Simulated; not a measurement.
# Angle-resolved view of the (001) face of SrAlSi (slab Sr3Al4Si4), part 2 of 3

Wanted: the bands by layer, the work function or ionisation potential, and valence spectra of the (001) face of SrAlSi (slab Sr3Al4Si4).

DFT, PBEsol, plane-wave PAW, default files, scalar-relativistic.

So far, work function, upper face (eV): step 2 (relaxing the atoms) 4.59.

### Step 3. Bands by layer

The main run: bands along the zone's path, each state's share in the top and middle regions, the DOS and the planar potential.

input.yaml reads:

```yaml
crystal:
  lattice:
    - [4.2497802178, 0.0, 0.0]
    - [-2.1248901089, 3.6804176291, 0.0]
    - [0.0, 0.0, 28.33848827]
  atoms:
    - { symbol: Al, position: [0.3333333333, 0.6666666667, 0.756697183] }
    - { symbol: Si, position: [0.6666666667, 0.3333333333, 0.7457760204] }
    - { symbol: Sr, position: [0.0, 0.0, 0.6699579851] }
    - { symbol: Al, position: [0.3333333333, 0.6666666667, 0.584328706] }
    - { symbol: Si, position: [0.6666666667, 0.3333333333, 0.584328706] }
    - { symbol: Sr, position: [0.0, 0.0, 0.5] }
    - { symbol: Al, position: [0.3333333333, 0.6666666667, 0.415671294] }
    - { symbol: Si, position: [0.6666666667, 0.3333333333, 0.415671294] }
    - { symbol: Sr, position: [0.0, 0.0, 0.3300420149] }
    - { symbol: Al, position: [0.3333333333, 0.6666666667, 0.243302817] }
    - { symbol: Si, position: [0.6666666667, 0.3333333333, 0.2542239796] }
kpoints:
  mp_grid: { grid: [12, 12, 1] }
scf:
  occupations: { method: fermi_dirac, width: 0.05 }
  n_extra_bands: 10
hamiltonian:
  xc: pbesol
  pseudopotentials: { kind: paw }
output:
  forces: true
  write_potential: true
  volumetric_format: []
  efg: { contact_densities: true }
  dos:
    projected: true
    de: 0.05
    e_range: [-30, 12]
    method: { smearing: { sigma: 0.15, scheme: gaussian } }
  eigenstates:
    kpoints:
      - [0.33333333, 0.33333333, 0.0]
      - [0.3125, 0.3125, 0.0]
      - [0.29166667, 0.29166667, 0.0]
      - [0.27083333, 0.27083333, 0.0]
      - [0.25, 0.25, 0.0]
      - [0.22916667, 0.22916667, 0.0]
      # [... 30 more points ...]
      - [0.375, 0.25, 0.0]
      - [0.35416667, 0.29166667, 0.0]
    e_range: [-8.0, 4.0]
    unfold:
      supercell_matrix: [[1, 0, 0], [0, 1, 0], [0, 0, 1]]
      layers:
        axis: 3
        edges: [0.105863, 0.373507, 0.436753, 0.563247, 0.626493, 0.894137]
```

Run with:

```sh
$ dft run input.yaml --threads 2 --pin off --max-ram 4096MiB --backend cpu --events-out ev --progress --plain --runs-dir out
```

Numbers of over 12 decimals in the logs are rounded to 6 here.

Output:

```text
[...]
Sr: output.efg is read without spin–orbit coupling, which moves field gradients at and beside such atoms by some per cent and up to a factor of two; PAW files take it under magnetization.noncollinear and magnetization.spin_orbit
[...]
Crystal: 11 atoms, lattice volume = 443.241 Å³
Basis set: ecut = 420 eV, 8633 PW (Γ), exchange–correlation on 60×60×384 points (8 copies of the dense FFT grid, shifted against one another)
Bands: 39, of which v1, the nominal top of the filled ones, is band 29 counted from 1 (28 counted from 0)
Symmetry: 12 space group operations
[...]
k-points: 19 of 144 (time reversal used)
[...]
SCF iter   1: F=—  HF=-15062.978836 eV  |F-HF|=—  |Δ(HF+E_count)|=         —  Δρ=3.72e-3  dr2=7.38e-1  ethr=1.77e-3  ⟨swp⟩=13.6  Hψ=5392  notcnv=0  defer=7
[...]
SCF iter   8: F=-15062.892459 eV  HF=-15062.892459 eV  |F-HF|=4.75e-9  |Δ(HF+E_count)|=   1.11e-7  Δρ=2.04e-6  dr2=2.23e-8  ethr=1.72e-10  ⟨swp⟩=24.6  Hψ=7988  notcnv=0
SCF 1 converged in 8 iterations: F = -15062.892459 eV  dr2 = 2.23e-8
[...]
NSCF: frozen V_eff on 38 k-points
[...]
SCF converged after 8 iterations
Free energy (F): -15062.892459 eV
[...]
Internal energy: -15062.864402 eV  (E = F + TS)
E sigma→0 (E₀):  -15062.878431 eV
Entropy (-TS):   -0.028057 eV (-2.551 meV/atom)
Fermi energy:    2.250964 eV
[...]
--- Forces (eV/Å), atoms counted from 1 ---
  atom   1  Al     0.00000000    -0.00000000    -0.02255352
  atom   2  Si     0.00000000     0.00000000     0.00803945
  atom   3  Sr    -0.00000000    -0.00000000     0.01506696
  atom   4  Al     0.00000000    -0.00000000    -0.05842025
  atom   5  Si     0.00000000     0.00000000    -0.08190440
  atom   6  Sr     0.00000000     0.00000000     0.00000000
  atom   7  Al     0.00000000    -0.00000000     0.05842025
  atom   8  Si     0.00000000     0.00000000     0.08190440
  atom   9  Sr     0.00000000     0.00000000    -0.01506696
  atom  10  Al     0.00000000    -0.00000000     0.02255352
  atom  11  Si     0.00000000     0.00000000    -0.00803945
  max |Σ_I F_I| component: 2.98e-16 eV/Å
--- PAW observables at the nuclei: V_zz in 10²¹ V/m², potentials from the cell's mean, atoms counted from 1 ---
  atom   1  Al V_zz =    +4.854011   η = 0.0000   by run symmetry: allowed
            electrostatic potential = -1223.115158 V   contact ρ = 10045.334528 e/Å³
  atom   2  Si V_zz =    +0.944563   η = 0.0000   by run symmetry: allowed
            electrostatic potential = -1354.588350 V   contact ρ = 12762.635545 e/Å³
  atom   3  Sr V_zz =    +1.254532   η = 0.0000   by run symmetry: allowed
            electrostatic potential = -5502.209618 V   contact ρ = 400385.404640 e/Å³
  atom   4  Al V_zz =    +0.685445   η = 0.0000   by run symmetry: allowed
            electrostatic potential = -1223.212505 V   contact ρ = 10043.710157 e/Å³
  atom   5  Si V_zz =    +0.223513   η = 0.0000   by run symmetry: allowed
            electrostatic potential = -1353.864770 V   contact ρ = 12762.247407 e/Å³
  atom   6  Sr V_zz =    +1.509164   η = 0.0000   by run symmetry: allowed
            electrostatic potential = -5502.055084 V   contact ρ = 400384.189526 e/Å³
  atom   7  Al V_zz =    +0.685445   η = 0.0000   by run symmetry: allowed
            electrostatic potential = -1223.212505 V   contact ρ = 10043.710157 e/Å³
  atom   8  Si V_zz =    +0.223513   η = 0.0000   by run symmetry: allowed
            electrostatic potential = -1353.864770 V   contact ρ = 12762.247407 e/Å³
  atom   9  Sr V_zz =    +1.254532   η = 0.0000   by run symmetry: allowed
            electrostatic potential = -5502.209618 V   contact ρ = 400385.404640 e/Å³
  atom  10  Al V_zz =    +4.854011   η = 0.0000   by run symmetry: allowed
            electrostatic potential = -1223.115158 V   contact ρ = 10045.334528 e/Å³
  atom  11  Si V_zz =    +0.944563   η = 0.0000   by run symmetry: allowed
            electrostatic potential = -1354.588350 V   contact ρ = 12762.635545 e/Å³
--- Band table (eV; the first three rows and the last of 19) ---
  k-point 0: bands = [... 25 lower, 1.8543, 1.8619, 1.8619, 2.6129, 3.2915, 3.3861, 3.6917, 3.6917, ... 6 higher]
  k-point 1: bands = [... 25 lower, 1.3113, 1.7321, 1.7331, 2.7213, 3.4220, 3.6434, 3.8816, 3.9794, ... 6 higher]
  k-point 2: bands = [... 25 lower, 0.8590, 1.4653, 1.4657, 2.7018, 3.1425, 3.5884, 3.8231, 3.9792, ... 6 higher]
  k-point 18: bands = [... 25 lower, 1.0253, 1.5381, 1.8862, 1.9588, 2.0024, 2.9400, 3.0158, 4.6972, ... 6 higher]
```

It took 76 s on 2 threads of Arm Neoverse V1, shared host; peak memory 0.91 GiB.

The column dr2 measures how far the density is from self-consistency, as an energy; F and HF (Harris–Foulkes) agree once it is small.

This step gave:

| Property | Result |
| --- | --- |
| zero of energy | Fermi level |
| share of occupied states in no projected shell | 0.0195 of the occupied states in the window |
| DOS at the Fermi level | 3.517 states/eV/cell |

A(k,E), total over k along the path and E. Zero: Fermi level.

Ten even steps from '0' (0.02 eV⁻¹) to '9' (6.96 eV⁻¹), each cell a mean:
```
112224467887778865443211133211
000244445789998655555444543100
112333344345664332233444453211
432112333222222234312223322344
111222200112222122443222222111
664321000014652111124555544556
445531112457666432112566555444
322124455477887545676544332233
233322556976457876534578754332
001355456553224553466654342100
112444555411111345333333423311
443234455322222254410000132244
122322444211111135410000002321
332123320112222102331000000233
111233200000000000233200000011
234332000000000000023333333322
332420000000000000002322222333
443100000000000000000233344444
110000000000000000000011111111
221000000000000000000000001122
334200000000000000000133344433
432232000000000000013322222344
```
Columns: k along the path (Å⁻¹) from 0 to 2.33; rows upwards: E (eV) from -7.7 to 2.24.

A(k,E), top over k along the path and E. Zero: Fermi level.

Ten even steps from '0' (0.01 eV⁻¹) to '9' (2.30 eV⁻¹), each cell a mean:
```
011123345666666665443211142110
000243333445665555666555642100
123422232222322222223455433211
553112221111111112211122112455
111121100012221111232111122111
664210000125863110012344444566
235541112578688653112466655432
111134566463225446898644321111
111123765743224654444677632111
001256325532223451122211252000
113542245211111135211000014421
553111252222112224410000001355
111002511101110112420000000011
000025100011111000151000000000
001341000000000000015200000000
345410000000000000001454444443
431000000000000000000123333334
110000000000000000000001111111
000000000000000000000000000000
321000000000000000000000001123
455410000000000000000245555544
001353100000000000025532211100
```
Columns: k along the path (Å⁻¹) from 0 to 2.33; rows upwards: E (eV) from -7.7 to 2.24.

A(k,E), middle over k along the path and E. Zero: Fermi level.

Values in eV⁻¹, 12 rows by 16 columns, each cell a mean:
```
0.21 0.36 0.50 0.62 0.88 1.15 0.92 1.08 0.93 0.63 0.48 0.26 0.21 0.24 0.38 0.23
0.14 0.23 0.37 0.68 0.87 0.63 0.89 0.75 0.63 0.52 0.38 0.37 0.32 0.47 0.27 0.14
0.22 0.34 0.57 0.48 0.24 0.31 0.37 0.35 0.37 0.59 0.68 0.39 0.39 0.40 0.29 0.22
0.88 0.68 0.36 0.13 0.09 0.13 0.28 0.21 0.10 0.12 0.34 0.77 0.74 0.62 0.72 0.88
0.80 0.67 0.31 0.26 0.48 0.73 0.81 0.83 0.65 0.53 0.34 0.53 0.93 0.90 0.84 0.80
0.10 0.24 0.57 0.66 0.47 0.46 0.22 0.28 0.46 0.42 0.83 0.81 0.54 0.35 0.13 0.09
0.11 0.23 0.43 0.52 0.78 0.33 0.24 0.26 0.54 0.64 0.24 0.08 0.07 0.25 0.28 0.11
0.33 0.23 0.11 0.37 0.20 0.36 0.42 0.41 0.28 0.32 0.18 0.04 0.03 0.04 0.17 0.33
0.07 0.12 0.39 0.13 0.03 0.03 0.04 0.03 0.03 0.05 0.32 0.16 0.06 0.06 0.06 0.07
0.44 0.39 0.08 0.02 0.01 0.01 0.01 0.01 0.01 0.01 0.04 0.32 0.39 0.40 0.43 0.44
0.07 0.04 0.02 0.01 0.01 0.01 0.01 0.01 0.01 0.01 0.01 0.03 0.08 0.07 0.07 0.07
0.34 0.15 0.01 0.01 0.01 0.01 0.01 0.01 0.01 0.01 0.01 0.02 0.10 0.13 0.25 0.35
```
Columns: k along the path (Å⁻¹) from 0 to 2.33; rows upwards: E (eV) from -7.7 to 2.24.

Peaks of A(k,E) at the labelled points: for each region the eleven nearest the zero at most, each over 6 % of that point's highest, and the highest may be left out; weight and spread sum the levels within three half widths or 0.3 eV, so near peaks share levels. Peaks of the spectral function, the first 40 of 79 rows:

```tsv
point	weight on	E (eV)	A (1/eV)	weight near the peak	rms spread of levels (eV)
K	total	-4.08	2.731	2	0.173
K	total	-3.74	2.745	2	0.173
K	total	-2.94	4.434	2	0.016
K	total	-1.46	2.966	2	0.131
K	total	-1.24	3.094	2	0.131
K	total	-0.7	3.27	3	0.184
K	total	-0.3	6.291	4	0.183
K	total	0.72	4.248	2	0.038
K	top	-5.74	0.286	0.07	0.024
K	top	-5.04	2.153	0.999	0
K	top	-4.08	0.212	0.11	0.167
K	top	-3.74	0.274	0.11	0.167
K	top	-2.94	2.008	0.937	0.016
K	top	-1.24	0.53	0.288	0.13
K	top	-0.28	2.342	1.259	0.137
K	top	0.72	1.927	0.928	0.038
K	middle	-4.08	0.519	0.354	0.17
K	middle	-3.76	0.397	0.354	0.17
K	middle	-2.94	0.116	0.032	0.016
K	middle	-1.48	1.203	0.798	0.13
K	middle	-1.24	1.105	0.798	0.13
K	middle	-0.7	1.284	0.874	0.176
K	middle	-0.36	1.065	0.917	0.184
K	middle	0.72	0.228	0.084	0.038
Γ	total	-3.88	2.28	1	0
Γ	total	-3.12	2.371	1	0
Γ	total	-2.14	2.612	1	0
Γ	total	-1.16	7.262	5	0.179
Γ	total	-0.4	9.068	4	0.004
Γ	total	0.36	2.937	1	0
Γ	total	1.12	5.313	5	0.197
Γ	total	1.48	7.56	8	0.299
Γ	total	1.86	8.7	7	0.206
Γ	top	-3.86	0.393	0.163	0
Γ	top	-3.12	0.755	0.328	0
Γ	top	-2.14	0.952	0.399	0
Γ	top	-1.56	0.848	0.386	0.127
Γ	top	-1.08	0.568	0.17	0.081
Γ	top	-0.4	4.175	1.935	0.004
Γ	top	0.36	0.773	0.253	0
```

The DOS has structure finer than the step of the table below, so its rows give means over 1 eV, whole bins alone (the curve runs from -19.4 to 2.02 eV). Peaks (eV: height): total -17.3: 50.6, -1.6: 9.14, 1.8: 10.5; Si 3p -5.7: 1.48, -4.9: 2.18, -1.6: 5.70, 1.8: 1.85; Al 3p -2.5: 2.23, -1.6: 2.61, -1.0: 2.07, 1.8: 2.88; Si 3s -8.0: 3.09, -7.2: 2.08, 1.8: 0.867; Al 3s -8.3: 0.900, -5.7: 1.27, -4.9: 1.69, 1.8: 1.47.

* holds the states left over by the projection beside any projected weight of its own. Table of DOS by E, zero at the Fermi level; means over each step; 7 of 8 lines; values in states/eV/cell:

```tsv
E (eV)	total	Si 3p	Al 3p	Si 3s	Al 3s	Sr 5p/4d*	Sr 5s
-18	0.961	0.00858	0.0140	0.00172	0.00297	0	0.00139
-17	17.0	0.125	0.166	0.0190	0.0262	0	0.0224
-16	0	0	0	0	0	0	0
-15	0	0	0	0	0	0	0
-14	0	0	0	0	0	0	0
-13	0	0	0	0	0	0	0
-12	0	0	0	0	0	0	0
-11	0	0	0	0	0	0	0
-10	0.0809	7.7e-4	0.00213	0.0356	0.0221	8.2e-4	0.0194
-9	1.82	0.0625	0.196	0.861	0.460	0.0363	0.203
-8	4.28	0.176	0.927	2.25	0.707	0.0770	0.142
-7	1.82	0.0607	0.485	1.06	0.173	0.0294	0.0207
-6	1.10	0.502	0.0852	0.0372	0.421	0.0199	0.0326
-5	3.03	1.36	0.319	0.214	1.03	0.0522	0.0516
-4	2.45	1.09	0.509	0.235	0.474	0.0449	0.0974
-3	4.41	2.15	1.38	0.200	0.320	0.116	0.247
-2	7.07	4.10	2.17	0.110	0.180	0.281	0.234
-1	5.99	3.44	1.93	0.0269	0.0581	0.375	0.156
0	3.65	1.11	1.36	0.111	0.157	0.779	0.132
1	4.38	0.821	1.52	0.274	0.418	1.14	0.209
```

Sums over each group's atoms; a table of it gives point samples, which can step over narrow peaks. Table of DOS of the group by E, zero at the Fermi level; 7 of 18 lines; values in states/eV:

```tsv
E (eV)	other layers: Si 3p	other layers: Al 3p	layer 3: Si 3p	layer 1: Si 3p	layer 3: Al 3p	other layers: Si 3s	layer 1: Al 3p
-18	0	2.3e-6	0	0	2.3e-6	0	0
-17	0.0458	0.0538	0.0194	0.0263	0.0314	0.00573	0.0224
-16	0	0	0	0	0	0	0
-15	0	0	0	0	0	0	0
-14	0	0	0	0	0	0	0
-13	0	0	0	0	0	0	0
-12	0	0	0	0	0	0	0
-11	0	0	0	0	0	0	0
-10	0	5.4e-6	1.8e-6	0	4.9e-6	2.4e-4	0
-9	0.0299	0.0892	0.0290	8.8e-4	0.0869	0.387	0.00232
-8	0.106	0.587	0.0597	0.0466	0.437	1.36	0.150
-7	0.0281	0.311	5.6e-4	0.0276	3.9e-4	0.656	0.311
-6	0.120	0.0203	0.118	0.00182	0.0199	0.00559	3.9e-4
-5	0.862	0.187	0.286	0.576	0.0905	0.115	0.0970
-4	0.506	0.225	0.256	0.251	0.150	0.118	0.0744
-3	0.924	0.636	0.641	0.284	0.477	0.0683	0.159
-2	1.88	1.00	1.20	0.687	0.614	0.0516	0.391
-1	1.68	0.979	0.275	1.41	0.344	0.0181	0.635
0	0.415	0.769	0.294	0.121	0.523	0.0575	0.245
1	0.447	0.808	0.296	0.150	0.355	0.133	0.452
```

Simulated valence spectra by photon energy, shown to 13 eV, since a deeper line would dwarf them at some energies; the 100 % can be that line's tail at the edge; this run's widths, added to any smearing of the DOS itself: Gaussian 0.35 eV, Lorentzian 0.05 eV plus 0.05 an eV of depth. The intensity by binding energy, zero at the Fermi level; values in % of the maximum within 13 eV:

```tsv
binding energy (eV)	21.2 eV	40.8 eV	1486.7 eV	5950 eV
-1	1.06	1.52	1.67	1.52
0	21.2	20.0	12.8	9.14
1	77.7	87.7	34.5	17.7
2	82.1	79.7	42.8	25.2
3	49.2	47.5	34.3	26.1
4	34.9	36.8	33.2	28.1
5	48.1	50.4	47.6	40.5
6	16.2	14.9	20.7	18.8
7	28.1	45.3	54.4	53.2
8	49.8	63.2	99.7	99.7
9	22.1	24.7	49.1	51.1
10	3.86	6.69	13.6	14.2
11	1.26	5.00	10.4	10.8
12	-	5.87	12.7	13.2
```

Maxima picked by a test of local sharpness, so broad peaks and shoulders can be missing; peaks within 0.45 eV of a curve's cut are left out. Valence peaks, by row:

```tsv
photon energy (eV)	binding energy (eV)	height (% of the maximum within 13 eV)	main shell	its share (%)
21.2	7.95	49.98	Si 3s	58.6
21.2	4.85	51.39	Si 3p	46.46
21.2	1.65	100	Si 3p	75.11
40.8	17.25	586.4	Sr 4p	99.5
40.8	7.85	64.29	Si 3s	63
40.8	4.85	55.41	Si 3p	41.65
40.8	1.6	100	Si 3p	66.88
40.8	1	87.88	Si 3p	68.2
1487	17.25	1325	Sr 4p	99.84
1487	8	100	Si 3s	75.66
1487	4.85	50.3	Al 3s	54.31
1487	3.4	34.7	Al 3s	27.69
1487	2.55	43.62	Si 3p	41.58
1487	1.7	47.5	Si 3p	58.98
5950	17.25	1380	Sr 4p	99.88
5950	8	100	Si 3s	77.04
5950	4.85	42.62	Al 3s	60.54
5950	3.45	28.41	Si 3s	33.08
5950	2.6	30.12	Si 3s	25.58
5950	1.8	25.59	Si 3p	28.32
5950	0.95	17.87	Si 3p	30.73
```

The planar mean, electrostatic potential oscillates, so the rows of the table below give means over windows of 2.36 Å about each position, cut where the curve ends. Its maxima inside the range that stand out by 2 % of the span (Å: eV): 8.3: -0.270, 10.6: 0.0672, 13.0: -0.00692, 15.3: -0.00692, 17.7: 0.0672, 20.1: -0.270. Its minima: 7.2: -9.20, 9.3: -13.6, 11.8: -9.92, 14.2: -13.8, 16.5: -9.92, 19.0: -13.6, 21.1: -9.20.

From the Fermi level. Planar mean, electrostatic potential against z; means over each step:

```tsv
z (Å)	planar mean, electrostatic potential (eV)
1.18	4.59
3.54	4.57
5.90	0.0457
8.26	-5.83
10.62	-4.98
12.98	-5.30
15.34	-5.33
17.70	-4.96
20.06	-5.86
22.42	-0.0596
24.78	4.57
27.14	4.59
```

Shapes are the site's partial DOS without matrix elements, which overweights lines from ligand s bands. Intensity against emission energy less the core level's binding energy, zero at the Fermi level; read off at these points; 7 of 10 lines; values in % of the unpolarised maximum:

```tsv
emission energy less the core level's binding energy (eV)	Al K-beta	Al K-beta, E along x	Al K-beta, E along y	Al K-beta, E along z	Al L2,3	Si K-beta	Si K-beta, E along x
-19.0	0.855	0.795	0.795	0.972	0.293	0.409	0.377
-18.0	2.59	2.29	2.29	3.19	0.988	1.07	0.937
-17.0	3.78	3.32	3.32	4.69	1.57	1.55	1.36
-16.0	1.42	1.34	1.34	1.59	0.517	0.673	0.630
-15.0	0.786	0.830	0.830	0.696	0.395	0.424	0.431
-14.0	0.714	0.824	0.824	0.492	0.461	0.403	0.433
-13.0	0.823	1.01	1.01	0.449	0.631	0.453	0.505
-12.0	1.11	1.42	1.42	0.473	0.992	0.558	0.642
-11.0	1.77	2.37	2.37	0.552	1.97	0.755	0.902
-10.0	4.01	5.65	5.65	0.738	8.66	1.25	1.58
-9.0	14.2	20.7	20.7	1.29	43.0	2.87	3.91
-8.0	33.3	48.9	48.9	2.13	61.8	4.96	6.92
-7.8	34.4	50.6	50.6	2.20	55.9	5.12	7.11
-7.0	24.4	35.5	35.5	2.18	24.8	5.58	7.62
-6.0	11.9	16.4	16.4	2.90	43.1	15.5	22.1
-5.0	18.8	24.9	24.9	6.60	99.4	32.1	45.9
-4.0	31.7	37.4	37.4	20.3	54.9	35.6	45.9
-3.0	66.3	71.0	71.0	56.8	33.1	58.1	63.6
-2.2	93.7	93.1	93.1	94.6	23.9	88.0	82.0
-2.0	97.3	92.6	92.6	107	20.5	94.2	82.6
-1.7	99.9	87.2	87.2	125	15.6	99.7	79.6
-1.0	91.6	55.0	55.0	164	8.24	84.3	53.8
-0.8	86.5	44.4	44.4	170	7.94	75.1	44.2
0.0	44.5	14.1	14.1	101	6.20	29.4	14.0
1.0	6.70	3.46	3.46	12.5	0.494	5.56	3.59
```

Window up to 2.0 eV. Shell moments, by row:

```tsv
element	shell	occupied states an atom	centre of occupied part (eV)	rms width of occupied part (eV)	centre up to the window's top (eV)	rms width up to the window's top (eV)
Al	3s	0.9826	-5.757	2.417	-4.069	3.716
Al	3p	2.241	-3.371	3.209	-2.082	3.425
Si	3s	1.269	-7.283	1.939	-6.161	3.431
Si	3p	3.451	-2.657	2.208	-2.152	2.447
Sr	5s	0.425	-4.641	3.482	-2.905	3.979
Sr	4p	5.869	-17.26	0.1361	-17.26	0.1361
Sr	5p/4d*	0.4471	-2.243	2.402	0.1853	2.157
```

Shapes are the site's partial DOS without matrix elements, which overweights lines from ligand s bands. Emission peaks, by row:

```tsv
line	energy (eV)	height (%)
Al K-beta	-7.75	34.51
Al K-beta	-1.65	100
Al K-beta, E along x	-7.75	50.66
Al K-beta, E along x	-2.15	93.29
Al K-beta, E along y	-7.75	50.66
Al K-beta, E along y	-2.15	93.29
Al K-beta, E along z	-0.75	170
Al L2,3	-8.25	64.81
Al L2,3	-4.95	100
Si K-beta	-1.65	100
Si K-beta, E along x	-4.7	47.49
Si K-beta, E along x	-2.05	82.68
Si K-beta, E along y	-4.7	47.49
Si K-beta, E along y	-2.05	82.68
Si K-beta, E along z	-1.3	150.3
Si L2,3	-7.9	100
Si L2,3	-4.45	14.17
```

Broadened DOS, unweighted empty DOS against E, zero at the Fermi level; read off at these points:

E (eV), broadened DOS, unweighted empty DOS (states/eV/cell) and a bar:
```
   -0.925       0.00 
   -0.825       0.00 
   -0.725       0.00 
   -0.625       0.01 
   -0.525       0.03 
   -0.425       0.09 
   -0.325       0.24 #
   -0.225       0.53 ###
   -0.125       0.98 #####
   -0.025       1.56 ########
    0.075       2.16 ##########
    0.175       2.68 #############
    0.275       3.08 ###############
    0.375       3.38 ################
    0.475       3.62 ##################
    0.575       3.82 ###################
    0.675       3.99 ###################
    0.775       4.14 ####################
    0.875       4.29 #####################
    0.975       4.40 #####################
    1.075       4.49 ######################
    1.175       4.62 ######################
    1.275       4.90 ########################
    1.375       5.43 ##########################
    1.475       6.18 ##############################
```

Recipe: projected DOS times atomic cross section and asymmetry factor (unpolarised light, 60° from the beam), occupied states only, Fermi edge at 300 K, a Lorentzian width of 0.05 eV growing by 0.05 eV per eV of binding energy, and a resolution of 0.35 eV. Each atom is damped by exp[−depth/(λ cos θ)], θ = 0° from the normal, λ from the universal curve. Curves are cut 10 eV under the photon energy, above any shell that the free atom's threshold puts out of reach, or at the lower edge of the window: 11.2 eV at 21.2 eV, 19.4 eV at 40.8 eV, 19.4 eV at 1486.7 eV and 19.4 eV at 5950 eV. A star in tables and legends marks shells that hold the states left over by the projection (1.9 % of the filled ones), a stand-in for orbitals that the files don't project on. Matrix elements of the solid and inelastic losses aren't modelled, nor non-dipole terms, which matter above 3 keV.

Share of each shell in the spectrum's area (%), by photon energy:

```tsv
shell	21.2 eV	40.8 eV	1486.7 eV	5950 eV
Al 3s	15.8	4.9	3.9	3.6
Al 3p	14.0	6.7	0.9	0.2
Si 3s	17.1	7.7	7.7	7.7
Si 3p	49.4	14.2	3.3	0.9
Sr 4p	0.0	66.3	83.5	86.1
Sr 5p/4d*	2.8	0.1	0.2	0.2
```

Cross sections used, in Mb an electron:

```tsv
shell	21.2 eV	40.8 eV	1486.7 eV	5950 eV
Al 3s	0.15	0.15	3.5e-4	1.0e-5
Al 3p	0.070	0.10	4.0e-5	3.1e-7
Si 3s	0.13	0.19	5.3e-4	1.6e-5
Si 3p	0.15	0.14	8.8e-5	7.5e-7
Sr 4p	-	0.63	0.0018	5.6e-5
Sr 5p/4d*	0.084	0.012	6.4e-5	2.0e-6
```

(Part 2 of 3 ends here.)

[Logs are printed without paths, hosts, clocks, repeated set-up lines and the standing remarks that a program may print on its own settings, such as how far it seeks lower states.]

[Hosts, paths, dates, database ids (printed as entryN), source tags and the programs' standing remarks are cut or masked in the printed files.]

[Maps of the electrostatic potential energy from the program leave out the sawtooth potential of an applied field or a dipole correction, so their vacuum need not be flat; work functions include it.]
